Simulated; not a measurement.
**FeO (Wuestite): parallel and opposed starts**

A self-consistent run ends on one state, which hangs on the start. Several orders of FeO (Wuestite) are therefore started and their energies compared.

Calculated with an electronic-structure code; PBEsol with U = 4.5 eV on Fe d; plane-wave spin-polarised DFT, collinear, default PAW files, self-consistent single point.

Most raw output is cut from this account.

The database entry behind the starting cell differs from later determinations by our own check (inexact against later determinations), so it need not match the best structure at ambient conditions.

**1. Set-up**

Symmetry: Fm-3m, No. 225, cubic system. Conventional cell: a = 4.311 Å, b = 4.311 Å, c = 4.311 Å, α = 90.00°, β = 90.00°, γ = 90.00°. Nearest to Fe lie 6 O at 2.16 Å. O has 6 Fe at 2.16 Å nearest. Farther neighbours and most contacts between anions are not listed.

**2. Start 1: ferro +**

A self-consistent run from these starting moments shows which magnetic state they lead to.

All moments start parallel, the simplest order.

Input file input.yaml:

```yaml
crystal:
  lattice:
    - [0.0, 2.1554, 2.1554]
    - [2.1554, 0.0, 2.1554]
    - [2.1554, 2.1554, 0.0]
  atoms:
    - { symbol: Fe, position: [0.0, 0.0, 0.0], spin: 4.0 }
    - { symbol: O, position: [0.5, 0.5, 0.5] }
magnetization:
  spin_polarized: true
kpoints:
  mp_grid: { grid: [12, 12, 12] }
hamiltonian:
  xc: pbesol
  hubbard: { sites: [{ species: Fe, l: d, u_eff: 4.5 }] }
scf:
  occupations: { method: fermi_dirac, width: 0.02 }
checkpoint:
  write: ground.run
  compress: false
  write_wavefunctions: false
  write_every: 100000
```

Started as:

```
$ dft run input.yaml --threads 4 --pin off --max-ram 8192MiB --backend cpu --events-out ev --progress --plain --runs-dir out
```

Run time: 28 s. Hardware: 4 threads of Intel Xeon 6975P-C (Granite Rapids), shared host; peak memory 1.2 GiB; 92 s of CPU time.

Site moment by atom:

| atom | site moment (μB) |
| --- | --- |
| Fe1 | 3.48 |
| O2 | 0.20 |

The run ends ferromagnetic, with moments up to 3.48 μB.

**3. Order 2, typed as antiferro q=(0,1/2,1/2) +−**

Wavevectors q are in fractions of the reciprocal vectors of the first cell as typed.

Now an order with opposed moments, at the same cutoff and smearing.

The shells start from the occupation matrices of the lowest run so far, in the hope that the orders share one orbital state.

The cell is doubled to 4 atoms to hold this order.

Input file input.yaml:

```yaml
crystal:
  lattice:
    - [0.0, 2.1554, 2.1554]
    - [4.3108, 0.0, 4.3108]
    - [4.3108, 2.1554, 2.1554]
  atoms:
    - { symbol: Fe, position: [0.0, 0.0, 0.0], spin: 4.0 }
    - { symbol: Fe, position: [0.0, 0.5, 0.0], spin: -4.0 }
    - { symbol: O, position: [0.5, 0.0, 0.5] }
    - { symbol: O, position: [0.5, 0.5, 0.5] }
magnetization:
  spin_polarized: true
kpoints:
  mp_grid: { grid: [12, 6, 12] }
hamiltonian:
  xc: pbesol
  hubbard:
    occupation_matrices:
      a0_more:
        matrix:
          - [0.9957, 0.0, 0.0, 0.0, 0.0001]
          - [0.0, 0.9978, -0.0002, 0.0001, 0.0002]
          - [0.0, -0.0002, 0.9978, -0.0001, 0.0002]
          - [0.0, 0.0001, -0.0001, 0.9957, 0.0]
          - [0.0001, 0.0002, 0.0002, 0.0, 0.9978]
      a0_less:
        matrix:
          - [0.1075, 0.0026, 0.0026, 0.0, 0.0051]
          - [0.0026, 0.353, 0.3076, 0.0044, -0.3076]
          - [0.0026, 0.3076, 0.353, -0.0044, -0.3076]
          - [0.0, 0.0044, -0.0044, 0.1075, 0.0]
          - [0.0051, -0.3076, -0.3076, 0.0, 0.353]
    sites:
      - { site: 0, l: d, u_eff: 4.5, starting_ns: [{ spin: up, occupation_matrix: a0_more }, { spin: down, occupation_matrix: a0_less }] }
      - { site: 1, l: d, u_eff: 4.5, starting_ns: [{ spin: up, occupation_matrix: a0_less }, { spin: down, occupation_matrix: a0_more }] }
scf:
  occupations: { method: fermi_dirac, width: 0.02 }
  lower_state_search: "off"
checkpoint:
  write: ground.run
  compress: false
  write_wavefunctions: false
  write_every: 100000
```

Wall time 20 s (4 threads); peak memory 1.1 GiB.

Site moment by atom:

| atom | site moment (μB) |
| --- | --- |
| Fe1 | 3.46 |
| Fe2 | -3.46 |
| O3 | -0.05 |
| O4 | 0.05 |

The run ends antiferromagnetic, with moments up to 3.46 μB, 6.79 meV an atom above the first run in free energy.

**4. Order 3, typed as antiferro q=(0,0,1/2) +−**

To compare like with like, the orbital state of the lowest run so far is carried over.

The cell is doubled to 4 atoms to hold this order.

This run holds the same structure in another cell (b 6.096 → 3.048 Å, c 5.280 → 6.096 Å, α 30.0 → 60.0°, β 54.7 → 60.0°).

Changes to input.yaml since step 3:

```diff
@@ -3,9 +3,9 @@
     - [0.0, 2.1554, 2.1554]
-    - [4.3108, 0.0, 4.3108]
-    - [4.3108, 2.1554, 2.1554]
+    - [2.1554, 0.0, 2.1554]
+    - [4.3108, 4.3108, 0.0]
   atoms:
     - { symbol: Fe, position: [0.0, 0.0, 0.0], spin: 4.0 }
-    - { symbol: Fe, position: [0.0, 0.5, 0.0], spin: -4.0 }
-    - { symbol: O, position: [0.5, 0.0, 0.5] }
-    - { symbol: O, position: [0.5, 0.5, 0.5] }
+    - { symbol: Fe, position: [0.0, 0.0, 0.5], spin: -4.0 }
+    - { symbol: O, position: [0.5, 0.5, 0.25] }
+    - { symbol: O, position: [0.5, 0.5, 0.75] }
 magnetization:
@@ -13,3 +13,3 @@
 kpoints:
-  mp_grid: { grid: [12, 6, 12] }
+  mp_grid: { grid: [12, 12, 6] }
 hamiltonian:
```

It took 97 s on 4 threads; peak memory 1.9 GiB.

Site moment by atom:

| atom | site moment (μB) |
| --- | --- |
| Fe1 | 3.42 |
| Fe2 | -3.42 |
| O3 | 0.00 |
| O4 | 0.00 |

The program warns that the typed orbital occupations were not kept in this run.

The run ends antiferromagnetic, with moments up to 3.42 μB, 25.0 meV an atom below the first run in free energy.

**5. Order 4, typed as ferro +**

An open shell under U can end in several orbital states, so this order is run again from the occupation matrices of the lowest run so far.

Input file input.yaml:

```yaml
crystal:
  lattice:
    - [0.0, 2.1554, 2.1554]
    - [2.1554, 0.0, 2.1554]
    - [2.1554, 2.1554, 0.0]
  atoms:
    - { symbol: Fe, position: [0.0, 0.0, 0.0], spin: 4.0 }
    - { symbol: O, position: [0.5, 0.5, 0.5] }
magnetization:
  spin_polarized: true
kpoints:
  mp_grid: { grid: [12, 12, 12] }
hamiltonian:
  xc: pbesol
  hubbard:
    occupation_matrices:
      a0_more:
        matrix:
          - [0.9931, 0.0001, 0.0001, 0.0, 0.0]
          - [0.0001, 0.9967, -0.0013, 0.0001, -0.0003]
          - [0.0001, -0.0013, 0.9967, -0.0001, -0.0003]
          - [0.0, 0.0001, -0.0001, 0.9935, 0.0]
          - [0.0, -0.0003, -0.0003, 0.0, 0.997]
      a0_less:
        matrix:
          - [0.1136, -0.0019, -0.0019, 0.0, 0.0098]
          - [-0.0019, 0.5096, 0.4674, -0.001, 0.0587]
          - [-0.0019, 0.4674, 0.5096, 0.001, 0.0587]
          - [0.0, -0.001, 0.001, 0.1268, 0.0]
          - [0.0098, 0.0587, 0.0587, 0.0, 0.0454]
    sites:
      - { site: 0, l: d, u_eff: 4.5, starting_ns: [{ spin: up, occupation_matrix: a0_more }, { spin: down, occupation_matrix: a0_less }] }
scf:
  occupations: { method: fermi_dirac, width: 0.02 }
  lower_state_search: "off"
checkpoint:
  write: ground.run
  compress: false
  write_wavefunctions: false
  write_every: 100000
```

The job ended after 14 s (4 threads; peak memory 0.62 GiB; 49 s of CPU time).

The run ends ferromagnetic, with moments up to 3.48 μB, 6.29 meV an atom above the first run in free energy.

It lies 6.29 meV an atom above the earlier run of this order.

**6. Run 5 (antiferro q=(0,1/2,1/2) +−)**

An open shell under U can end in several orbital states, so this order is run again from the occupation matrices of the lowest run so far.

Changes to input.yaml since step 5:

```diff
@@ -3,6 +3,8 @@
     - [0.0, 2.1554, 2.1554]
-    - [2.1554, 0.0, 2.1554]
-    - [2.1554, 2.1554, 0.0]
+    - [4.3108, 0.0, 4.3108]
+    - [4.3108, 2.1554, 2.1554]
   atoms:
     - { symbol: Fe, position: [0.0, 0.0, 0.0], spin: 4.0 }
+    - { symbol: Fe, position: [0.0, 0.5, 0.0], spin: -4.0 }
+    - { symbol: O, position: [0.5, 0.0, 0.5] }
     - { symbol: O, position: [0.5, 0.5, 0.5] }
@@ -11,3 +13,3 @@
 kpoints:
-  mp_grid: { grid: [12, 12, 12] }
+  mp_grid: { grid: [12, 6, 12] }
 hamiltonian:
@@ -32,2 +34,3 @@
       - { site: 0, l: d, u_eff: 4.5, starting_ns: [{ spin: up, occupation_matrix: a0_more }, { spin: down, occupation_matrix: a0_less }] }
+      - { site: 1, l: d, u_eff: 4.5, starting_ns: [{ spin: up, occupation_matrix: a0_less }, { spin: down, occupation_matrix: a0_more }] }
 scf:
```

Wall time 16 s (4 threads); peak memory 1.1 GiB; 61 s of CPU time.

The run ends antiferromagnetic, with moments up to 3.46 μB, 2.52 meV an atom above the first run in free energy.

It lies 4.27 meV an atom below the earlier run of this order.

**7. The states side by side**

Lowest of the starts tried; no proof of the ground state. Ranking, by row:

| typed order | final state | order kept | energy over the lowest (meV an atom) | energy (meV a magnetic atom) | largest moment (μB) | net moment (μB a cell) | atoms |
| --- | --- | --- | --- | --- | --- | --- | --- |
| antiferro q=(0,0,1/2) +- | antiferromagnetic | yes | 0 | 0 | 3.422 | 0 | 4 |
| ferro + | ferromagnetic | yes | 24.98 | 49.97 | 3.484 | 4 | 2 |
| antiferro q=(0,1/2,1/2) +- | antiferromagnetic | yes | 27.5 | 55 | 3.463 | 0 | 4 |

**8. Against a Heisenberg model**

Couplings from a run on the lowest state (constrained moments), the nearest shells, then any above a tenth of the largest J:

| pair | distance (Å) | mean J (meV) | range within the shell (meV) |
| --- | --- | --- | --- |
| Fe–Fe | 3.05 | 0.145 | 3.7 |
| Fe–Fe | 4.31 | -4.61 | 0.44 |
| Fe–Fe | 5.28 | 0.0109 | 0.081 |
| Fe–Fe | 6.10 | -0.0993 | 0.019 |
| Fe–Fe | 6.82 | -0.0406 | 0.060 |
| Fe–Fe | 7.47 | -0.00451 | 0 |
| Fe–Fe | 8.06 | -0.00103 | 0 |
| Fe–Fe | 8.62 | 0.0529 | 0.012 |

With E = −Σ J e·e over ordered pairs, summed pair by pair out to 9.14 Å, the orders cost (meV a magnetic atom):

| typed order | self-consistent | from the couplings |
| --- | --- | --- |
| antiferro q=(0,0,1/2) +- | 0.0 | 0.0 |
| ferro + | 50.0 | 56.4 |
| antiferro q=(0,1/2,1/2) +- | 55.0 | 47.9 |

**9. Results**

- lowest state found: antiferromagnetic (typed antiferro q=(0,0,1/2) +−)
- largest site moment in that state: 3.42 μB
- net moment a cell in that state: 0 μB
- next state: ferromagnetic, 50.0 meV a magnetic atom higher

What this shows: Of the runs that finished, the antiferromagnetic state from the start «antiferro q=(0,0,1/2) +−» lies lowest, with moments up to 3.42 μB, 50 meV a magnetic atom below the next, a ferromagnetic state. The moments on Fe change by no more than 2 % between the orders, so they keep their size. Some runs did not keep the orbital occupations they were started from; how far that moves their energies was not tested. The couplings rank the orders otherwise than the self-consistent runs; why was not tested.

To bear in mind: Only 3 distinct collinear end states were compared; further patterns, canted and longer-period orders are not in the ranking. The cell is a database entry; whether it is the phase that this substance takes at low temperature was not checked, so the results belong to this structure alone. The program's own search for lower states was off in the run that this rests on.

[Logs and program files are shortened in this print: banners, set-up blocks, solver, clock and traceback lines can be left out without a mark of their own.]

[Logs are printed without paths, hosts, clocks, repeated set-up lines and the standing remarks that a program may print on its own settings, such as how far it seeks lower states.]

[Hosts, paths, dates, database ids (printed as entryN), source tags and the programs' standing remarks are cut or masked in the printed files.]

[Where a cell is said to come from a database of computed structures, the database is the Materials Project.]
